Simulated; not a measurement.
# Y (hcp) as a reference phase

A reference phase for chemical potentials: Y (hcp).

Calculated with an electronic-structure code; plane-wave PAW DFT, PBE; relaxation of a reference phase for chemical potentials; PAW set soft_1.

### Step 1. The starting structure

Symmetry: P6_3/mmc, No. 194, hexagonal system. Conventional cell: a = 3.647 Å, b = 3.647 Å, c = 5.731 Å, α = 90.00°, β = 90.00°, γ = 120.00°. Nearest to Y lie 12 Y at 3.56 to 3.65 Å.

### Step 2. Reference phase

Lattice and positions are set free, within the symmetry that the program keeps.

Input file pbe/input.yaml:

```yaml
crystal:
  lattice:
    - [3.6474, 0.0, 0.0]
    - [-1.8237, 3.1587410578, 0.0]
    - [0.0, 0.0, 5.7306]
  atoms:
    - { symbol: "Y", position: [0.3333333333, 0.6666666667, 0.25] }
    - { symbol: "Y", position: [0.6666666667, 0.3333333333, 0.75] }
basis:
  ecutwfc: 420
  xc_grid: 2
hamiltonian:
  xc: pbe
  pseudopotentials: { kind: paw, paw: { folder: soft_1 } }
kpoints:
  mp_grid: { grid: [12, 12, 7] }
scf:
  occupations: { method: fermi_dirac, width: 0.05 }
  max_iter: 150
output:
  forces: true
  stress: true
relax:
  f_tol: 0.01
  max_steps: 60
  cell: {}
checkpoint:
  write: "../pbe.run"
  compress: false
  write_wavefunctions: false
  write_every: 100000
```

The run is started by

```console
> dft run input.yaml --threads 2 --pin off --max-ram 7536MiB --backend cpu --events-out ev --progress --plain --runs-dir out
```

Numbers of over 12 decimals in the logs are rounded to 6 here.

Log:

```text
[... repeated set-up lines and file paths are left out, and long positions are rounded to six places ...]
Engine: dft, aarch64-unknown-linux-gnu
Pseudopotentials: kind: paw
Pseudopotential: Y, paw, valence charge 11, recommended cutoff 420 eV (normal), soft_1/Y.paw
Functional definition: PBE
  parameter kappa = 0.804
  parameter beta = 0.066725
  exchange = pbe_x(kappa = kappa, mu = beta*pi^2/3)
  correlation = pbe_c(beta = beta)
Crystal: 2 atoms, lattice volume = 66.023 Å³
Basis set: ecut = 420 eV, 1267 PW (Γ), exchange–correlation on 50×50×80 points (8 copies of the dense FFT grid, shifted against one another)
Bands: 15, of which v1, the nominal top of the filled ones, is band 11 counted from 1 (10 counted from 0)
Symmetry: 24 space group operations
Space group: P63/mmc (ITA 194), of the structure as read, at distance tolerance 4.0e-5 Å
k-points: 76 of 1008
Non-local potential: Y, projectors of the file, l = 0: 3, l = 1: 2, l = 2: 2, l = 3: 1
PAW form: soft (Blöchl's): semilocal exchange-correlation on the pseudo side does not see the compensation charge
PAW one-centre angular grid: Y, 590 points (default); XC on 64 Gauss nodes
Initial density: superposition of atomic densities (chi_scale 0.1, normalization cell)
Initial wavefunctions: pseudopotential atomic-orbital guess
Functional: x = pbe(κ = 0.804, μ = 0.219515), c = pbe(β = 0.066725)
SCF iter   1: F=—  HF=-7697.444744 eV  |F-HF|=—  |Δ(HF+E_count)|=         —  Δρ=1.37e-2  dr2=1.93e-1  ethr=3.10e-3  ⟨swp⟩=4.4  Hψ=5021  notcnv=0
preconditioner: auto → Kerker (q_TF=auto, 2.272 Å⁻¹)  [metal: Δε(μ)=0.010 eV  Ē_g=2.582 eV  σ=0.050 eV  W_gap=0.05  n_scr=22 (ndim 8)  ℏωp=11.2 eV  f_vac=0.000  D(μ)=4.23/eV (n_scr^D=36)]
SCF iter   2: F=—  HF=-7697.414529 eV  |F-HF|=—  |Δ(HF+E_count)|=   3.02e-2  Δρ=8.86e-3  dr2=8.00e-2  ethr=8.75e-4  ⟨swp⟩=2.0  Hψ=1916  notcnv=0
SCF iter   3: F=—  HF=-7697.396067 eV  |F-HF|=—  |Δ(HF+E_count)|=   1.85e-2  Δρ=1.41e-3  dr2=1.28e-3  ethr=3.64e-4  ⟨swp⟩=3.0  Hψ=2260  notcnv=0
SCF iter   4: F=—  HF=-7697.396128 eV  |F-HF|=—  |Δ(HF+E_count)|=   6.09e-5  Δρ=2.08e-4  dr2=2.62e-5  ethr=5.84e-6  ⟨swp⟩=1.8  Hψ=1529  notcnv=0
SCF iter   5: F=—  HF=-7697.396121 eV  |F-HF|=—  |Δ(HF+E_count)|=   7.27e-6  Δρ=5.04e-5  dr2=1.26e-6  ethr=1.19e-7  ⟨swp⟩=2.1  Hψ=1983  notcnv=0
SCF iter   6: F=-7697.396121 eV  HF=-7697.396121 eV  |F-HF|=1.55e-8  |Δ(HF+E_count)|=   3.86e-7  Δρ=9.67e-6  dr2=4.99e-8  ethr=4.55e-10  ⟨swp⟩=4.0  Hψ=3871  notcnv=0
SCF 1 converged in 6 iterations: F = -7697.396121 eV  dr2 = 4.99e-8
  greatest PAW one-centre occupation: 0.993 electrons in one spin orbital (limit 2), on the Y atom at site 1 (counted from 0), in its partial waves of l = 0
relax step   1: F+E_penalty+E_count = -7697.39612105 eV  Δ(F+E_penalty+E_count) = +0.000e0 eV  max|allowed force component| = 5.782e-17 eV/Å  Δτ_max = 0.0000 Å  P = -0.120 GPa  Ω = 66.023 Å³  (6 SCF iters, dr2 threshold 1.00e-7 eV, accepted)
[... the SCF cycles and remarks between the steps are left out from here to the last step ...]
relax step   2: F+E_penalty+E_count = -7697.39691176 eV  Δ(F+E_penalty+E_count) = -7.907e-4 eV  max|allowed force component| = 2.544e-17 eV/Å  Δτ_max = 0.0000 Å  P = +0.011 GPa  Ω = 65.818 Å³  energy of the carried Pulay correction = +6.614e-6 eV  (3 SCF iters, dr2 threshold 2.00e-7 eV, accepted)
relax step   3: F+E_penalty+E_count = -7697.39697836 eV  Δ(F+E_penalty+E_count) = -6.660e-5 eV  max|allowed force component| = 1.503e-16 eV/Å  Δτ_max = 0.0000 Å  P = -0.015 GPa  Ω = 65.862 Å³  energy of the carried Pulay correction = +5.215e-6 eV  (3 SCF iters, dr2 threshold 2.57e-8 eV, accepted)
Initial wavefunctions: pseudopotential atomic-orbital guess (no wavefunctions were taken with the density)
iter 1 solved again at ethr=2.18e-7 eV; its pass at ethr=3.10e-3 eV (dr2=4.80e-5 eV) is discarded
SCF iter   1: F=—  HF=-7697.396976 eV  |F-HF|=—  |Δ(HF+E_count)|=         —  Δρ=8.27e-6  dr2=1.13e-8  ethr=2.18e-7  ⟨swp⟩=3.2  Hψ=8452  notcnv=0
eigensolver tolerance schedule: the retry pair's looser diagonalisation over-reported the residual by 4261.83 of it (diagonalisation noise at 0.43 of the residual, at the tolerance the schedule requests for it); [...]
SCF iter   2: F=—  HF=-7697.396973 eV  |F-HF|=—  |Δ(HF+E_count)|=   3.22e-6  Δρ=4.46e-6  dr2=5.01e-9  ethr=5.11e-11  ⟨swp⟩=2.0  Hψ=1998  notcnv=0
SCF iter   3: F=—  HF=-7697.396973 eV  |F-HF|=—  |Δ(HF+E_count)|=   3.13e-8  Δρ=8.29e-7  dr2=1.41e-10  ethr=2.28e-11  ⟨swp⟩=2.1  Hψ=1359  notcnv=0
SCF iter   4: F=-7697.396973 eV  HF=-7697.396973 eV  |F-HF|=2.23e-10  |Δ(HF+E_count)|=  5.95e-10  Δρ=3.64e-7  dr2=1.61e-11  ethr=1.00e-12  ⟨swp⟩=5.2  Hψ=4766  notcnv=0
SCF 4 converged in 4 iterations: F = -7697.396973 eV  dr2 = 1.61e-11
relax step   4: F+E_penalty+E_count = -7697.39697256 eV  Δ(F+E_penalty+E_count) = +5.803e-6 eV  max|allowed force component| = 1.376e-16 eV/Å  Δτ_max = 0.0000 Å  P = -0.015 GPa  Ω = 65.862 Å³  stress off target by 1.87e-2 GPa  SCF on the basis re-selected at this cell (its energy is not comparable with the rows above)  (4 SCF iters)
basis re-selected at this cell: Δ(F+E_penalty+E_count) = +5.803e-6 eV, ΔP = -0.000 GPa vs the last step (what re-selecting the basis moved, of the pressure what is left beyond the Pulay correction that the steps carried, after the strain that the cell walked [...]
SCF converged after 4 iterations
Free energy (F): -7697.396973 eV
Harris-Foulkes:  -7697.396973 eV  (|F-HF|=2.23e-10)
Internal energy: -7697.362435 eV  (E = F + TS)
E sigma→0 (E₀):  -7697.379704 eV
Entropy (-TS):   -0.034537 eV (-17.269 meV/atom)
Fermi energy:    9.344806 eV
--- Per-component energies (eV) ---
  E_band       = -243.595122
  E_kinetic    = 630.194845
  E_local      = -1206.722193  (includes V_loc(G=0)·N_el)
  E_nonlocal   = 53.807765
  E_hartree    = 382.691271
  E_xc         = -356.600816
  E_vxc        = -410.069408  (∫ρ·V_xc dr)
  E_paw        = -5631.296230  (= ΣΔE_a)
  E_vpaw       = -76.188759  (= ΣTr[D̂ρ^β])
  E_aug_tail   = 0.000046  (compensation charges beyond the density's cutoff)
  E_ewald      = -1569.437124
  E_smearing   = -0.034537  (= −TS)
  E_closure    = -0.000000  (closes the sum)
  Σ components = -7697.396973   (vs F -7697.396973, Δ=0.00e0)
--- Forces (eV/Å), atoms counted from 1 ---
  atom   1  Y      0.00000000     0.00000000     0.00000000
  atom   2  Y      0.00000000    -0.00000000    -0.00000000
  max |Σ_I F_I| component: 1.85e-17 eV/Å
--- Stress (GPa, compression-positive) ---
       -0.018661       0.000000      -0.000000
        0.000000      -0.018661      -0.000000
       -0.000000       0.000000      -0.006308
  P = ⅓ Tr σ = -0.0145 GPa (-0.145 kbar)
--- Relaxed structure (3 steps of the walk, 3 accepted, 1 SCFs on fresh bases) ---
  F+E_penalty+E_count = -7697.39697256 eV   max|allowed force component| = 1.376e-16 eV/Å   (the final SCF, on the basis selected at the relaxed cell)
  cell:  # Å, volume = 65.8622 Å³
    - [3.656915, 0, 0]
    - [-1.828458, 3.166981, -2.9316519382164073e-19]
    - [0, -5.318614058520312e-19, 5.686907]
  atoms:
    - { symbol: Y, position: [0.333333, 0.666667, 0.25] }
    - { symbol: Y, position: [0.666667, 0.333333, 0.750000] }
```

Elapsed: 9.2 s, on 2 threads of Arm Neoverse V2, shared host; peak memory 0.36 GiB.

Step by step:

```tsv
step	energy less that of the first step (eV)	largest force component (eV/Å)	pressure (GPa)	volume (Å³)
1	0.0000	0.0000	-0.12	66.02
2	-0.0008	0.0000	0.01	65.82
3	-0.0009	0.0000	-0.01	65.86
4*	-0.0009	0.0000	-0.01	65.86
```

Relaxation steps marked * repeat the geometry before them on a plane-wave basis chosen anew for their cell, so energy and pressure can jump there.

The run keeps the 24 symmetry operations that it works with, so distortions that break them were not tested.

```tsv
conventional cell, symmetrised	before	after	change
a (Å)	3.647	3.657	+0.3 %
b (Å)	3.647	3.657	+0.3 %
c (Å)	5.731	5.687	-0.8 %
volume (Å³/atom)	33.01	32.93	-0.2 %
```

Final coordinates:

```xyz
2
Lattice="3.6569 0.0000 0.0000 -1.8285 3.1670 0.0000 0.0000 0.0000 5.6869" Properties=species:S:1:pos:R:3 pbc="T T T"
Y     0.0000    2.1113    1.4217
Y     1.8285    1.0557    4.2652
```

Numbers from this step:

```
energy per atom on the program's zero : -3848.6899 eV
```

The relaxation ends with a pressure of -0.01 GPa.

### Step 3. Outcome

```
volume per atom, start and end   : 33.01 and 32.93 Å³
cell vectors at the end, lengths : 3.657, 3.657, 5.687 Å
```

The cell shrank by 0.2 % in volume. The energy per atom is on the program's own zero and has a meaning only in differences between runs alike.

[Logs are printed without paths, hosts, clocks, repeated set-up lines and the standing remarks that a program may print on its own settings, such as how far it seeks lower states.]

[Elemental Th, Pa, Ac and Ra were run at their measured lattice, without relaxation.]

[Hosts, paths, dates, database ids (printed as entryN), source tags and the programs' standing remarks are cut or masked in the printed files.]
